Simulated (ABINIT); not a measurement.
Two runs on GaP (F-43m).

```
Ga P
1.0
     0.00000    2.72525    2.72525
     2.72525    0.00000    2.72525
     2.72525    2.72525    0.00000
Ga P
1 1
Direct
  0.00000 0.00000 0.00000
  0.25000 0.25000 0.25000
```

The cell and positions come from the Crystallography Open Database and are kept as given unless a step says otherwise.

The first (ABINIT, G0W0 on PBE, norm-conserving files, 4×4×4 mesh, 46 bands, screening to 106.1 eV, Godby-Needs plasmon pole) moved the gap on the mesh from 1.65 eV to 2.01 eV.

What gap does the second give (ABINIT, evGW0 on PBE, norm-conserving files, 4×4×4 mesh, 46 bands, screening to 106.1 eV, Godby-Needs plasmon pole, carried to self-consistency)?

2.08 eV, that is +0.06 eV from the first. Updating the levels in G widens the gap a little.

A denser mesh or path gives a starting gap of 1.59 eV: the GW mesh misses a band edge, so its gaps are not the fundamental one.

The 4×4×4 mesh is coarse for this cell, which bears on the long-range parts of exchange and screening.

Wall times in the study that this comes from, which may hold more runs than are used here (ABINIT, PBE, GaP, 2 atoms, cutoff 36 Ha), all on 4 MPI ranks of Arm Neoverse V2, shared host:

| run | k-mesh | bands | screening cutoff | frequencies | runs | wall time |
| --- | --- | --- | --- | --- | --- | --- |
| SCF | 6×6×6 | – | – | – | 1 | 6.9 s |
| states at fixed density | 4×4×4 | 50 | – | – | 1 | 7.4 s |
| screening | 4×4×4 | 46 | 3.9 Ha | plasmon pole | 1 | 5.2 s |
| G0W0 self-energy | 4×4×4 | 46 | 3.9 Ha | plasmon pole | 1 | 3.1 s |
| evGW0 self-energy, one cycle | 4×4×4 | 46 | 3.9 Ha | plasmon pole | 3 | 20 s each |

Each time is that of one step. Some steps read the files of earlier runs, which need not all be listed here.

[Paths, hosts, dates, memory and timing lines, banners, echoed tables and standing remarks are left out of the program output.]

[Logs are printed without paths, hosts, clocks, repeated set-up lines and the standing remarks that a program may print on its own settings, such as how far it seeks lower states.]

[Runs of the session that timed out or met a known fault of the program may be left out.]

[Hosts, paths, dates, database ids (printed as entryN), source tags and the programs' standing remarks are cut or masked in the printed files.]

[G0W0 gaps are taken among the corrected bands and points alone; a level outside them can change the order at an edge.]

[Where the unnamed code stands beside ABINIT at settings called matched, ABINIT's density can come from a denser mesh and the files from another edition; pairs whose starting gaps differed by over 0.03 eV were left out, so agreement reads better than it is.]
